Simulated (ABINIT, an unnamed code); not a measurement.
**Selenium (P3_121): zone-centre phonons**

Which modes does Selenium (P3_121) have at the zone centre?

Main program and level: ABINIT 10.8.3; DFT LDA, scalar-relativistic, plane waves, HGH norm-conserving pseudopotentials.

### 1. The structure

Symmetry: P3_121, No. 152, trigonal system. Conventional cell: a = 3.936 Å, b = 3.936 Å, c = 5.126 Å, α = 90.00°, β = 90.00°, γ = 120.00°. Nearest to Se lie 2 Se at 2.45 Å.

### 2. Relaxation

The harmonic expansion needs vanishing forces, and a free crystal bears no stress, so cell and atoms are brought to rest. Stress is more sensitive to the basis than forces are: the last 3 Ha under the cutoff are smoothed with ecutsm, and the cutoff is raised above that of the later runs.

The starting cell comes from a relaxation made beforehand in the unnamed code (LDA, PseudoDojo NC).

relax.abi

```
# relaxation
ionmov 2
optcell 2
dilatmx 1.08
ntime 40
tolmxf 1.0d-05
tolvrs 1.0d-14
prtwf 0
prtden 0
chksymtnons 0

# basis, mesh and filling
ecut 26.0
ecutsm 3.0
ixc 7
ngkpt 9 9 6
nshiftk 1
shiftk 0.0 0.0 0.0
istwfk *1
occopt 7
tsmear 0.001
nband 15
nstep 100
diemac 9.0
prtebands 0
prtgsr 0

# cell and atoms
acell 7.438682444 7.438682444 9.687107552
rprim 
    1.0 0.0 0.0
    -0.5 0.8660254038 0.0
    0.0 0.0 1.0
ntypat 1
znucl 34
natom 3
typat 1 1 1
xred 
    0.2567948631 0.0 1/3
    0.0 0.2567948631 2/3
    0.7432051369 0.7432051369 0.0
pp_dirpath "./pseudo"
pseudos "Se.hgh"
```

Run with:

```bash
$ OMP_NUM_THREADS=1 mpirun -n 4 abinit relax.abi > relax.log
```

Numbers of over 12 decimals in the logs are rounded to 6 here.

relax.abo, the main output file:

```text
[banners, grids, parts of the stress and lines that vanish by symmetry left out]
- input  file    -> relax.abi
- output file    -> relax.abo
- root for input  files -> relaxi
[...]
Symmetries : space group P3_1 2 1 (#152); Bravais hP (primitive hexag.)
[...]
mpw =        3718          nfft =       80000          nkpt =          62
[...]
== DATASET  1 ==================================================================
[...]
cutoff_energies: {ecut:  26.0, pawecutdg:  -1.0, }
[...]
Exchange-correlation functional for the present dataset will be:
  LDA: Perdew-Wang 92 LSD fit to Ceperley-Alder data - ixc=7
[...]
ETOT  1  -28.481380233940    -2.848E+01 2.456E-02 1.895E+01
 ETOT  2  -28.494859564165    -1.348E-02 4.512E-03 1.517E+00
 ETOT  3  -28.494989773238    -1.302E-04 5.911E-04 4.220E-02
 ETOT  4  -28.494993939819    -4.167E-06 4.833E-04 1.920E-03
 ETOT  5  -28.494994153263    -2.134E-07 1.434E-04 3.455E-05
[...]
At SCF step   10       vres2   =  3.59E-16 < tolvrs=  1.00E-14 =>converged.
[...]
sigma(1 1)=  3.32828548E-06  sigma(3 2)=  0.00000000E+00
  sigma(2 2)=  3.32828539E-06  sigma(3 1)=  0.00000000E+00
  sigma(3 3)=  1.11502478E-05  sigma(2 1)=  0.00000000E+00
[...]
convergence: {deltae:  2.274E-13, res2:  3.588E-16, residm:  1.081E-05, diffor: null, }
etotal    :  -2.84949942E+01
[...]
ETOT  1  -28.494997214994    -2.849E+01 4.827E-02 2.471E-03
[...]
At SCF step    9       vres2   =  8.08E-15 < tolvrs=  1.00E-14 =>converged.
[...]
sigma(1 1)=  1.55791573E-06  sigma(3 2)=  0.00000000E+00
  sigma(2 2)=  1.55791564E-06  sigma(3 1)=  0.00000000E+00
  sigma(3 3)=  8.29515893E-06  sigma(2 1)=  0.00000000E+00
[...]
convergence: {deltae:  1.030E-13, res2:  8.076E-15, residm:  3.348E-08, diffor: null, }
etotal    :  -2.84949975E+01
[...]
ETOT  1  -28.494999550520    -2.849E+01 2.862E-03 2.492E-02
[...]
At SCF step   10       vres2   =  1.14E-15 < tolvrs=  1.00E-14 =>converged.
[...]
sigma(1 1)= -3.91378778E-06  sigma(3 2)=  0.00000000E+00
  sigma(2 2)= -3.91378787E-06  sigma(3 1)=  0.00000000E+00
  sigma(3 3)= -6.93232780E-07  sigma(2 1)=  0.00000000E+00
[...]
convergence: {deltae: -2.132E-14, res2:  1.139E-15, residm:  3.508E-11, diffor: null, }
etotal    :  -2.84950026E+01
[...]
ETOT  1  -28.495003159498    -2.850E+01 9.397E-08 1.556E-04
[...]
At SCF step    9       vres2   =  1.85E-15 < tolvrs=  1.00E-14 =>converged.
[...]
sigma(1 1)= -4.05822174E-06  sigma(3 2)=  0.00000000E+00
  sigma(2 2)= -4.05822183E-06  sigma(3 1)=  0.00000000E+00
  sigma(3 3)= -1.09529288E-06  sigma(2 1)=  0.00000000E+00
[...]
convergence: {deltae:  5.329E-14, res2:  1.847E-15, residm:  1.012E-12, diffor: null, }
etotal    :  -2.84950032E+01
[...]
ETOT  1  -28.495005878250    -2.850E+01 5.433E-04 2.479E-02
[...]
sigma(1 1)= -3.23396603E-06  sigma(3 2)=  0.00000000E+00
  sigma(2 2)= -3.23396612E-06  sigma(3 1)=  0.00000000E+00
[...]
convergence: {deltae:  3.517E-13, res2:  8.292E-15, residm:  1.991E-10, diffor: null, }
etotal    :  -2.84950091E+01
[...]
ETOT  1  -28.495009794104    -2.850E+01 6.392E-07 2.764E-03
[...]
convergence: {deltae:  1.883E-13, res2:  4.956E-16, residm:  1.978E-11, diffor: null, }
etotal    :  -2.84950101E+01
[...]
ETOT  1  -28.495010231741    -2.850E+01 8.102E-07 6.779E-04
[...]
convergence: {deltae:  1.208E-13, res2:  4.969E-15, residm:  1.367E-12, diffor: null, }
etotal    :  -2.84950103E+01
[...]
ETOT  1  -28.495010330524    -2.850E+01 3.850E-09 7.508E-06
[...]
convergence: {deltae: -3.553E-14, res2:  1.548E-16, residm:  9.136E-14, diffor: null, }
etotal    :  -2.84950103E+01
[...]
ETOT  1  -28.495010372374    -2.850E+01 2.268E-05 4.651E-05
[...]
convergence: {deltae:  2.416E-13, res2:  6.733E-16, residm:  5.386E-13, diffor: null, }
etotal    :  -2.84950104E+01
[...]
ETOT  1  -28.495010403013    -2.850E+01 5.967E-03 8.481E-05
[...]
convergence: {deltae:  3.553E-15, res2:  6.467E-16, residm:  1.936E-12, diffor: null, }
etotal    :  -2.84950104E+01
[...]
ETOT  1  -28.495010420426    -2.850E+01 6.328E-04 1.002E-04
[...]
At SCF step    9       vres2   =  7.73E-16 < tolvrs=  1.00E-14 =>converged.
[...]
sigma(2 2)=  1.12599111E-07  sigma(3 1)=  0.00000000E+00
  sigma(3 3)=  2.23007418E-07  sigma(2 1)=  0.00000000E+00
[...]
convergence: {deltae: -4.263E-14, res2:  7.726E-16, residm:  1.902E-12, diffor: null, }
etotal    :  -2.84950104E+01
[...]
ETOT  1  -28.495010436474    -2.850E+01 3.787E-07 1.602E-05
[...]
ETOT  8  -28.495010438590     2.132E-14 1.190E-13 1.499E-14
 ETOT  9  -28.495010438590     7.461E-14 7.732E-14 1.409E-16
 At SCF step    9       vres2   =  1.41E-16 < tolvrs=  1.00E-14 =>converged.
[...]
sigma(1 1)=  2.54462450E-08  sigma(3 2)=  0.00000000E+00
  sigma(2 2)=  2.54461572E-08  sigma(3 1)=  0.00000000E+00
  sigma(3 3)=  2.49475313E-08  sigma(2 1)=  0.00000000E+00
[...]
convergence: {deltae:  7.461E-14, res2:  1.409E-16, residm:  7.732E-14, diffor: null, }
etotal    :  -2.84950104E+01
[...]
At Broyd/MD step  12, gradients are converged :
[...]
sigma(1 1)=  2.54462450E-08  sigma(3 2)=  0.00000000E+00
  sigma(2 2)=  2.54461572E-08  sigma(3 1)=  0.00000000E+00
  sigma(3 3)=  2.49475313E-08  sigma(2 1)=  0.00000000E+00
[...]
- sigma(1 1)=  7.48654376E-04  sigma(3 2)=  0.00000000E+00
- sigma(2 2)=  7.48651793E-04  sigma(3 1)=  0.00000000E+00
- sigma(3 3)=  7.33981710E-04  sigma(2 1)=  0.00000000E+00
[...]
fcart     -3.0134632898E-06  2.0098775078E-23 -7.4325136737E-29
           strten      2.5446245029E-08  2.5446157244E-08  2.4947531255E-08
================================================================================

[key lines of the parts left out:]
pressure_GPa:  -7.4376E-04
Total energy (etotal) [Ha]= -2.84950104385904E+01
```

The job ended after 5.4 min (4 MPI ranks of Intel Xeon Platinum 8559C (Emerald Rapids), shared host).

The steps of the relaxation:

```csv
step,energy less that of the first step (eV),largest force (eV/Å),volume (Å³)
1,0.0000,0.0396,68.79
2,-0.0001,0.0326,68.75
3,-0.0002,0.0099,68.65
4,-0.0002,0.0083,68.66
5,-0.0004,0.0069,68.86
6,-0.0004,0.0056,68.96
7,-0.0004,0.0025,69.00
8,-0.0004,0.0017,69.00
9,-0.0004,0.0001,69.00
10,-0.0004,0.0007,69.00
11,-0.0004,0.0006,68.99
12,-0.0004,0.0002,68.99
```

```csv
"conventional cell, symmetrised",before,after,change
a (Å),3.936,3.948,+0.3 %
b (Å),3.936,3.948,+0.3 %
c (Å),5.126,5.112,-0.3 %
volume (Å³/atom),22.93,23.00,+0.3 %
```

Final coordinates:

```
Se
1.0
     3.94758    0.00000    0.00000
    -1.97379    3.41870    0.00000
     0.00000    0.00000    5.11226
Se
3
Direct
  0.25523 0.00000 0.33333
  0.00000 0.25523 0.66667
  0.74477 0.74477 0.00000
```

This step gave:

| Item | Value |
| --- | --- |
| volume per atom | 23.00 Å³ |
| pressure | -7.44e-4 GPa |
| gap on the k-mesh | 0.3034 eV |

The volume changes by +0.3 % from the cell with which this run began.

### 3. Ground state

First-order wavefunctions inherit every error of the ground state, hence the very tight tolvrs. Occupations are smeared.

gs.abi

```
# ground state
tolvrs 1.0d-16
prtden 1
prtwf 1

# basis, mesh and filling
ecut 20.0
ixc 7
ngkpt 10 10 6
nshiftk 1
shiftk 0.0 0.0 0.0
istwfk *1
occopt 7
tsmear 0.001
nband 15
nstep 100
diemac 9.0
prtebands 0
prtgsr 0

# cell and atoms
acell 7.459841174 7.459841174 9.660779081
rprim 
    1.0 0.0 0.0
    -0.5 0.8660254038 0.0
    0.0 0.0 1.0
ntypat 1
znucl 34
natom 3
typat 1 1 1
xred 
    0.2552270436 0.0 1/3
    0.0 0.2552270436 2/3
    0.7447729564 0.7447729564 0.0
pp_dirpath "./pseudo"
pseudos "Se.hgh"
```

Run with:

```bash
$ OMP_NUM_THREADS=1 mpirun -n 4 abinit gs.abi > gs.log
```

gs.abo, the main output file:

```text
[banners, grids, parts of the stress and lines that vanish by symmetry left out]
- input  file    -> gs.abi
- output file    -> gs.abo
- root for input  files -> gsi
[...]
Symmetries : space group P3_1 2 1 (#152); Bravais hP (primitive hexag.)
[...]
mpw =        2009          nfft =       40960          nkpt =          72
[...]
== DATASET  1 ==================================================================
[...]
cutoff_energies: {ecut:  20.0, pawecutdg:  -1.0, }
[...]
Exchange-correlation functional for the present dataset will be:
  LDA: Perdew-Wang 92 LSD fit to Ceperley-Alder data - ixc=7
[...]
ETOT  1  -28.475857892448    -2.848E+01 2.737E-02 9.516E+00
 ETOT  2  -28.488886880610    -1.303E-02 2.470E-03 8.376E-01
 ETOT  3  -28.489031921054    -1.450E-04 9.596E-04 2.659E-02
 ETOT  4  -28.489037538247    -5.617E-06 8.647E-04 1.146E-03
 ETOT  5  -28.489037784173    -2.459E-07 1.201E-04 1.756E-05
[...]
ETOT 11  -28.489037787215    -9.948E-14 1.204E-05 2.538E-15
 ETOT 12  -28.489037787215     2.842E-14 3.992E-06 8.500E-18
 At SCF step   12       vres2   =  8.50E-18 < tolvrs=  1.00E-16 =>converged.
[...]
sigma(1 1)=  5.97402545E-05  sigma(3 2)=  0.00000000E+00
  sigma(2 2)=  5.97402544E-05  sigma(3 1)=  0.00000000E+00
  sigma(3 3)=  5.47821106E-05  sigma(2 1)=  0.00000000E+00
[...]
convergence: {deltae:  2.842E-14, res2:  8.500E-18, residm:  3.992E-06, diffor: null, }
etotal    :  -2.84890378E+01
[...]
sigma(1 1)=  5.97402545E-05  sigma(3 2)=  0.00000000E+00
  sigma(2 2)=  5.97402544E-05  sigma(3 1)=  0.00000000E+00
  sigma(3 3)=  5.47821106E-05  sigma(2 1)=  0.00000000E+00
[...]
- sigma(1 1)=  1.75761897E+00  sigma(3 2)=  0.00000000E+00
- sigma(2 2)=  1.75761897E+00  sigma(3 1)=  0.00000000E+00
- sigma(3 3)=  1.61174534E+00  sigma(2 1)=  0.00000000E+00
[...]
fcart      3.0871872980E-04  1.9923641523E-20  4.4595082042E-28
           strten      5.9740254526E-05  5.9740254437E-05  5.4782110571E-05
================================================================================

[key lines of the parts left out:]
pressure_GPa:  -1.7090E+00
```

Wall time 19 s (4 MPI ranks).

Read from the output:

```
pressure          : -1.709 GPa
gap on the k-mesh : 0.6762 eV
```

The cell stands at -1.7 GPa: the relaxation ran with a smoothed and higher cutoff and on another k mesh.

[end of part 1 of 3]

[Host names and launcher messages were left out of these logs when they were recorded.]

[Logs are printed without paths, hosts, clocks, repeated set-up lines and the standing remarks that a program may print on its own settings, such as how far it seeks lower states.]

[Hosts, paths, dates, database ids (printed as entryN), source tags and the programs' standing remarks are cut or masked in the printed files.]
